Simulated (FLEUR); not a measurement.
# Calculated records

```
! title: Collinear magnetic orders of BaMnO3 with FLEUR
! method: PBE with U = 4 eV on Mn d; all-electron FLAPW, Dirac cores, scalar-relativistic bands
! program: FLEUR MaX-R8.1
! settings of one run: kmax 4.4 1/bohr, gmax 13.2 1/bohr, muffin tin radii Ba: 2.8, Mn: 2.24, O: 1.27 bohr, lmax Ba: [10, 8], Mn: [8, 6], O: [6, 4], hist occupations, smearing width 0.05 eV, mixer Anderson, mixing 0.05, max iterations 120, stop 0.0001 me/bohr³, collinear spin, 6×6×6 k-mesh, double counting FLL, mesh matched on, starting moments 0 0 4.5 -4.5 0 0 0 0 0 0 μB
! cost: 3 runs, 13 min in all on 4 MPI ranks of Intel Xeon Platinum 8488C (Sapphire Rapids), shared host (the runs of this entry)
! notes: This is the lowest of 3 finished starts, no proof of the ground state.
! lowest state found: antiferromagnetic (initial antiferro +-)
! largest site spin moment: 2.88 μB
! next finished state: ferromagnetic, 107 meV a seeded atom higher
! spinless run over the lowest (under a U no clean measure of the moments): 2642 meV a seeded atom
CELL_PARAMETERS angstrom
5.69910 0.00000 0.00000
-2.84955 4.93557 0.00000
0.00000 0.00000 4.81480
ATOMIC_POSITIONS crystal
Ba 0.33333 0.66667 0.75000
Ba 0.66667 0.33333 0.25000
Mn 0.00000 0.00000 0.00000
Mn 0.00000 0.00000 0.50000
O 0.14950 0.29900 0.25000
O 0.85050 0.14950 0.75000
O 0.70100 0.85050 0.25000
O 0.85050 0.70100 0.75000
O 0.14950 0.85050 0.25000
O 0.29900 0.14950 0.75000
```

[Logs and program files are shortened in this print: banners, set-up blocks, solver, clock and traceback lines can be left out without a mark of their own.]

[Logs are printed without paths, hosts, clocks, repeated set-up lines and the standing remarks that a program may print on its own settings, such as how far it seeks lower states.]

[Hosts, paths, dates, database ids (printed as entryN), source tags and the programs' standing remarks are cut or masked in the printed files.]

[Where a cell is said to come from a database of computed structures, the database is the Materials Project.]
